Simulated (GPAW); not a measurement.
# Bands by layer and vacuum level of monolayer T-MgI2, part 2 of 3

How far below the vacuum do the levels of monolayer T-MgI2 lie, and where along the normal do they sit? Spin–orbit coupling is left out of the bands unless a step names it.

GPAW 26.7.0; DFT, PBEsol, PAW datasets of GPAW, plane waves, scalar-relativistic.

So far, gap on the k-mesh (eV): step 2 (relaxing the atoms) 3.61.

### 3. Layer-resolved bands, DOS and potential

The main run: bands along the zone's path, the DOS and the planar potential.

File run.py:

```python
import json
import numpy as np
from ase import Atoms
from ase.parallel import paropen
from gpaw import GPAW, PW, FermiDirac, Mixer, MixerDif, setup_paths

setup_paths.insert(0, '.')
atoms = Atoms(['I', 'Mg', 'I'],
              cell=[[4.100402, -5e-06, 0.0], [-2.050205, 3.55105, 0.0], [0.0, 0.0, 18.44]],
              scaled_positions=[[0.333333, 0.666667, 0.59128], [0.0, 0.0, 0.5], [0.666667, 0.333333, 0.40872]],
              pbc=(True, True, True))
params = dict(mode=PW(420),
              xc='PBEsol',
              kpts={'size': (6, 6, 1), 'gamma': True},
              occupations=FermiDirac(0.02),
              nbands=-8,
              maxiter=200,
              txt='gs.txt',
              mixer=Mixer(0.05, 8, 80))
atoms.calc = calc = GPAW(**params)
atoms.get_potential_energy()
ef = calc.get_fermi_level()
nk, ns = len(calc.get_ibz_k_points()), calc.get_number_of_spins()
out = dict(free=atoms.get_potential_energy(force_consistent=True), ef=ef, nel=calc.get_number_of_electrons(), cell=atoms.cell[:], frac=atoms.get_scaled_positions(wrap=False),
           eig=[[calc.get_eigenvalues(k, s) for k in range(nk)] for s in range(ns)], forces=atoms.get_forces(apply_constraint=False))
out['v'] = calc.get_electrostatic_potential().mean(axis=(0, 1))
out['site_potential'] = calc.get_atomic_electrostatic_potentials()
dos = calc.dos(shift_fermi_level=False)
e = ef + np.arange(-30, 12, 0.05)
out['e'], out['dos'] = e - ef, dos.raw_dos(e, width=0.12)
kpts = [[0.333333, 0.333333, 0.0], [0.316667, 0.316667, 0.0], [0.3, 0.3, 0.0], [0.283333, 0.283333, 0.0], ..., [0.35, 0.3, 0.0]]  # list cut here
bands = calc.fixed_density(kpts=kpts, symmetry='off', txt='bands.txt', convergence={'bands': -2})
out['band_e'] = [[bands.get_eigenvalues(k, s) for k in range(len(kpts))] for s in range(ns)]
bands.write('bands.gpw', mode='all')
with paropen('out.json', 'w') as f:
    json.dump(out, f, default=lambda a: a.tolist())
```

The run is started by

```sh
> gpaw-setup -f PBEsol I > setup.log
> gpaw-setup -f PBEsol Mg > setup.log
> OMP_NUM_THREADS=1 mpirun -n 4 gpaw python run.py > run.log
```

Numbers of over 12 decimals in the logs are rounded to 6 here.

Output:

```text
__  _  _
 | _ |_)|_||  |
 |__||  | ||/\| - 26.7.0

units:  Angstrom and eV
cores:  4
OpenMP: True

Versions:

Paths:

Git-hashes:

OMP_NUM_THREADS: 1

Environment variables:
  GPAW_CPUPY:          False
  GPAW_DEBUG:          False
  GPAW_MPI_BACKEND:    cgpaw
  GPAW_MPI_OPTIONS:    None
  GPAW_NO_C_EXTENSION: False
  GPAW_NO_GPU_MPI:     False
  GPAW_TRACE:          False
  GPAW_USE_GPUS:       False

Input parameters:
  mode=PW(ecut=420.0),
  kpts=MonkhorstPack(size=(6, 6, 1), gamma=True),
  maxiter=200,
  mixer=Pulay(name='pulay', nmaxold=8, beta=0.05, weight=80, sigma=0.015, g_ss=None),
  nbands=-8,
  occupations=Occupations(name='fermi-dirac', width=0.02, fixmagmom=False),
  xc=XC(name='PBEsol')

Diagonalizing LCAO Hamiltonian
Converting LCAO to pw mode

         I

       Mg

             I

Atoms  # Å, Bohr magnetons
|   | symbol |         x |        y |         z |    initial magnetic moments |
|---|--------|-----------|----------|-----------|-----------------------------|
| 0 |      I | -0.000005 | 2.367366 | 10.903203 | ( 0.0000,  0.0000,  0.0000) |
| 1 |     Mg |  0.000000 | 0.000000 |  9.220000 | ( 0.0000,  0.0000,  0.0000) |
| 2 |      I |  2.050202 | 1.183679 |  7.536797 | ( 0.0000,  0.0000,  0.0000) |

Unit cell  # Å
| periodic |         x |         y |         z |   lengths |     angles |
|----------|-----------|-----------|-----------|-----------|------------|
|      yes |  4.100402 | -0.000005 |  0.000000 |  4.100402 |  90.000000 |
|      yes | -2.050205 |  3.551050 |  0.000000 |  4.100402 |  90.000000 |
|      yes |  0.000000 |  0.000000 | 18.440000 | 18.440000 | 120.000134 |

Number of symmetries: 2
Symmetry operations  # r_c * U_cc + t_c -> r_c
|   | kind |            matrix            |
|---|------|------------------------------|
| 0 |  E   |  1, 0, 0,  0, 1, 0,  0, 0, 1 |
| 1 |  i   | -1, 0, 0,  0,-1, 0,  0, 0,-1 |

BZ-sampling:
  Number of BZ points: 36
  Number of IBZ points: 20

  Monkhorst-Pack size: [6, 6, 1]
  Monkhorst-Pack shift: [0.083333, 0.083333, 0.0]

K-points  # in reciprocal-cell coordinates
|     |                                coordinates |     weight |
|-----|--------------------------------------------|------------|
|   0 | (  0.00000000,   0.00000000,   0.00000000) | 0.02777778 |
|   1 | (  0.00000000,   0.16666667,   0.00000000) | 0.05555556 |
|   2 | (  0.00000000,   0.33333333,   0.00000000) | 0.05555556 |
|   3 | (  0.00000000,   0.50000000,   0.00000000) | 0.02777778 |
|   4 | (  0.16666667,  -0.33333333,   0.00000000) | 0.05555556 |
|   5 | (  0.16666667,  -0.16666667,   0.00000000) | 0.05555556 |
|   6 | (  0.16666667,   0.00000000,   0.00000000) | 0.05555556 |
|   7 | (  0.16666667,   0.16666667,   0.00000000) | 0.05555556 |
|   8 | (  0.16666667,   0.33333333,   0.00000000) | 0.05555556 |
|   9 | (  0.16666667,   0.50000000,   0.00000000) | 0.05555556 |
| ... |                                            |            |
|  19 | (  0.50000000,   0.50000000,   0.00000000) | 0.02777778 |

Plane wave coefficients: 5272
Cutoff: 420.0 eV

Spin-components: 1 (collinear spins)
Bands:           20
Projectors:      15
Spin-degeneracy: 2
Datatype:        complex128

  Storage: CPU
  Wave functions: 33_184_000 bytes (8_296_000 per core)
  Projectors: 36_502_400 bytes (9_125_600 per core)

Parallelization:
  kpt:    4
  domain: 1
  band:   1

Density:
  Valence electrons: 24.0
  Components: 1
  Grid points: [20 20 90]
  Charge: 0.0  # |e|

Potential:
  Grid points: [20 20 90]

species:
  I:
    name:    Iodine
    Z:       53.0
    valence: 7
    core:    46
    charge:  0.0  # [|e|]
    compensation charges:
      type: gauss
      rc: 0.37  # [Å]
      lmax: 2
    cutoffs:
      filter: 2.06  # [Å]
      core: 2.90  # [Å]
    projectors
    | kind |    occ | energy [eV] | rcut [Å] |
    |------|--------|-------------|----------|
    |   5s |  2.000 |     -17.423 |    1.164 |
    |   5p |  5.000 |      -7.100 |    1.164 |
    |    s |        |       9.788 |    1.164 |
    |    p |        |      20.112 |    1.164 |
    |    d |        |       0.000 |    1.164 |

    Using partial waves for I as LCAO basis

  Mg:
    name:    Magnesium
    Z:       12.0
    valence: 10
    core:    2
    charge:  0.0  # [|e|]
    compensation charges:
      type: gauss
      rc: 0.33  # [Å]
      lmax: 2
    cutoffs:
      filter: 1.86  # [Å]
      core: 0.54  # [Å]
    projectors
    | kind |    occ | energy [eV] | rcut [Å] |
    |------|--------|-------------|----------|
    |   2s |  2.000 |     -79.588 |    1.090 |
    |   3s |  2.000 |      -4.679 |    1.090 |
    |   2p |  6.000 |     -46.550 |    1.085 |
    |   3p |  0.000 |      -1.306 |    1.085 |
    |    d |        |       0.000 |    1.037 |

    Using partial waves for Mg as LCAO basis

Reference energy: -392357.685898  # eV

eigensolver:
  PPCG
  Converge bands: occupied
  niter=2

density mixing:
  Pulay-Mixer
  Linear mixing parameters: 0.05
  Old densities: 8
  Fourier metric: weight=80, sigma=0.015

occupation numbers:
  Fermi-Dirac:
    width: 0.0200  # eV

poisson solver:
  ecut: 3360.0  # eV

xc functional:
  name: PBEsol with 2 nearest neighbor stencil

Initialization done in: 0.898 s

convergence criteria:
- Maximum [total energy] change in last 3 cyles: 0.0005 eV / valence electron
- Maximum integral of absolute [dens]ity change: 0.0001 electrons / valence electron
- Maximum integral of absolute [eigenst]ate change: 4e-08 eV^2 / valence electron
maximum number of iterations: 200

SCF iterations
|iter     |     time |      energy | eigst |  dens |
|---------|----------|-------------|-------|-------|
|iter:   1|       0s |   -8.532247 | -0.42 |       |
|iter:   2|       1s |   -8.518063 | -1.89 | -1.39 |
|iter:   3|       2s |   -8.440526 | -1.99 | -1.42 |
|iter:   4|       3s |   -8.439140 | -2.65 | -1.70 |
|iter:   5|       3s |   -8.438062c| -2.86 | -1.82 |
|iter:   6|       4s |   -8.437939c| -3.49 | -2.15 |
|iter:   7|       5s |   -8.437551c| -3.87 | -2.62 |
|iter:   8|       6s |   -8.437559c| -4.44 | -3.23 |
|iter:   9|       6s |   -8.437553c| -4.91 | -3.49 |
|iter:  10|       7s |   -8.437554c| -5.34 | -4.01c|
|iter:  11|       8s |   -8.437553c| -5.74 | -4.15c|
|iter:  12|       9s |   -8.437553c| -6.12 | -4.72c|
|iter:  13|       9s |   -8.437553c| -6.48 | -4.72c|
|iter:  14|      10s |   -8.437553c| -6.85 | -5.51c|
|iter:  15|      11s |   -8.437553c| -7.25 | -5.77c|
|iter:  16|      11s |   -8.437553c| -7.62c| -5.98c|

Converged in 16 steps
SCF loop duration: 11.569 s (0.723 s/step)
Energy contributions relative to reference atoms: (reference = -392357.685898)

Energy contributions:
  Kinetic:          12.522632
  Coulomb:         -11.246854
  Zero:             -0.073452
  External:          0.000000
  Xc:               -9.639879
  Entropy:           0.000000
  Spinorbit:         0.000000
  ----------------------------
  Free energy:      -8.437553
  Extrapolated:     -8.437553

dipole moment: (-2.943373, -5.098071, 0.000162)  # |e|*Ang

Fermi level: -0.763
Eigenvalues  # (at kpt = [0.000, 0.000, 0.000])
| band index |      eig [eV] | occ [0-2] |
|------------|---------------|-----------|
|          0 |       -77.928 |     2.000 |
|        ... |               |           |
|          4 |       -15.061 |     2.000 |
|          5 |       -14.524 |     2.000 |
|          6 |        -6.223 |     2.000 |
|          7 |        -3.848 |     2.000 |
|          8 |        -3.308 |     2.000 |
|          9 |        -3.308 |     2.000 |
|         10 |        -3.030 |     2.000 |
|         11 |        -3.030 |     2.000 |
|         12 |         1.061 |     0.000 |
|         13 |         1.833 |     0.000 |
|         14 |         2.955 |     0.000 |
|         15 |         3.061 |     0.000 |
|         16 |         3.765 |     0.000 |
|         17 |         3.765 |     0.000 |
|         18 |         3.912 |     0.000 |
|         19 |         5.243 |     0.000 |

Gap: 3.607 eV
Transition (v -> c):
  (s=0, k=0, n=11, [0.00, 0.00, 0.00]) -> (s=0, k=16, n=12, [0.50, 0.00, 0.00])
Direct/indirect transitions are different
Direct gap: 4.091 eV
Transition at: (s=0, k=0, n=11, [0.00, 0.00, 0.00])

Forces  # eV/Ang
|        x |        y |        z |
|----------|----------|----------|
|  0.00000 | -0.00000 | -0.01757 |  # I    0
|  0.00000 |  0.00000 |  0.00000 |  # Mg   1
| -0.00000 |  0.00000 |  0.01757 |  # I    2

Force computation time: 0.081  # s
```

It took 36 s on 4 MPI ranks of Arm Neoverse V1, shared host.

This step gave:

```
Fermi energy : -0.7634 eV
```

A(k,E), total over k along the path and E. Zero: valence-band maximum.

Ten even steps from '0' (0.02 eV⁻¹) to '9' (4.57 eV⁻¹), each cell a mean:
```
233333333345554444433322245422
333224566665556653332111135433
000111123431112333334455531000
000112223223232232101111000000
222211000122222111220000001222
000000000001110000012222221000
000000000000000000000001000000
000000000000000000000000000000
000000000000000000000000000000
000000000000000000000000000000
000000000000000000000000000000
000000000011111000000000000000
000001124579997533322111100000
443335776775457876555555554444
223454224311111333333455543222
233333441000000012222221234432
654333210000000001221000001356
333333222222122222233322233333
222210000011111000012333333222
000000000000000000000000000000
000000000000000000000000000000
000000000000000000000000000000
```
Columns: k along the path (Å⁻¹) from 0 to 2.42; rows upwards: E (eV) from -5.43 to 6.86.

A(k,E), top over k along the path and E. Zero: valence-band maximum.

Values in eV⁻¹, 12 rows by 16 columns, each cell a mean:
```
0.44 0.41 0.46 0.63 0.60 0.58 0.65 0.63 0.62 0.58 0.47 0.36 0.33 0.48 0.66 0.45
0.07 0.12 0.21 0.31 0.48 0.42 0.31 0.36 0.41 0.37 0.40 0.48 0.50 0.40 0.09 0.06
0.21 0.21 0.18 0.11 0.12 0.27 0.35 0.31 0.22 0.20 0.21 0.12 0.08 0.15 0.21 0.21
0.02 0.02 0.02 0.02 0.02 0.03 0.05 0.04 0.02 0.02 0.04 0.14 0.18 0.10 0.03 0.02
0.01 0.01 0.01 0.01 0.02 0.02 0.02 0.02 0.02 0.02 0.02 0.02 0.02 0.02 0.01 0.01
0.02 0.02 0.02 0.02 0.03 0.04 0.05 0.05 0.04 0.03 0.02 0.02 0.02 0.02 0.02 0.02
0.05 0.05 0.07 0.12 0.31 0.61 0.95 0.77 0.42 0.31 0.20 0.13 0.10 0.07 0.05 0.05
0.55 0.58 0.77 0.86 0.95 0.94 0.64 0.81 1.02 0.82 0.76 0.80 0.81 0.70 0.59 0.56
0.46 0.56 0.47 0.54 0.35 0.08 0.05 0.06 0.19 0.44 0.39 0.35 0.34 0.47 0.56 0.46
0.68 0.55 0.48 0.30 0.23 0.22 0.21 0.21 0.23 0.27 0.44 0.38 0.33 0.34 0.45 0.67
0.09 0.10 0.06 0.04 0.03 0.04 0.04 0.04 0.03 0.03 0.06 0.20 0.26 0.25 0.18 0.10
0.02 0.02 0.01 0.01 0.01 0.01 0.01 0.01 0.01 0.01 0.01 0.02 0.02 0.02 0.02 0.02
```
Columns: k along the path (Å⁻¹) from 0 to 2.42; rows upwards: E (eV) from -5.43 to 6.86.

A(k,E), middle over k along the path and E. Zero: valence-band maximum.

Ten even steps from '_' (0.00 eV⁻¹) to '@' (0.73 eV⁻¹), each cell a mean:
```
++++++++++====--::--++@@@@@@**--::::..::::::::::::==##**++==
****++====++******==--::::::--====--==--::........==########
____....::::::::----::______..--------====++++++**==..______
......::--======--::..::::::..::----..............______....
++++++==--::..____..::::..::::....::==--..________..--++++++
________________________....__________::======--====::..____
____________________________________________......__________
____________________________________________________________
____________________________________________________________
____________________________________________________________
____________________________________________________________
____________________________________________________________
________________....::------::......________________________
--::::::::::::::::----::::::--------------------::::::::----
....::::::......::::..______....::....::::----====--::......
__....::::----::..______________..::....::::......----::..__
======--::::::..__________________..::::..__________..::====
----::::----========----------========----::::::::::::::----
::::::::....____......::::::......____..::::::::::::::::::::
____________________________________________________________
____________________________________________________________
____________________________________________________________
```
Columns: k along the path (Å⁻¹) from 0 to 2.42; rows upwards: E (eV) from -5.43 to 6.86.

(Continued in part 3 of 3.)

[Logs are printed without paths, hosts, clocks, repeated set-up lines and the standing remarks that a program may print on its own settings, such as how far it seeks lower states.]

[Hosts, paths, dates, database ids (printed as entryN), source tags and the programs' standing remarks are cut or masked in the printed files.]

[Maps of the electrostatic potential energy from the unnamed code leave out the sawtooth potential of an applied field or a dipole correction, so their vacuum need not be flat; work functions include it.]
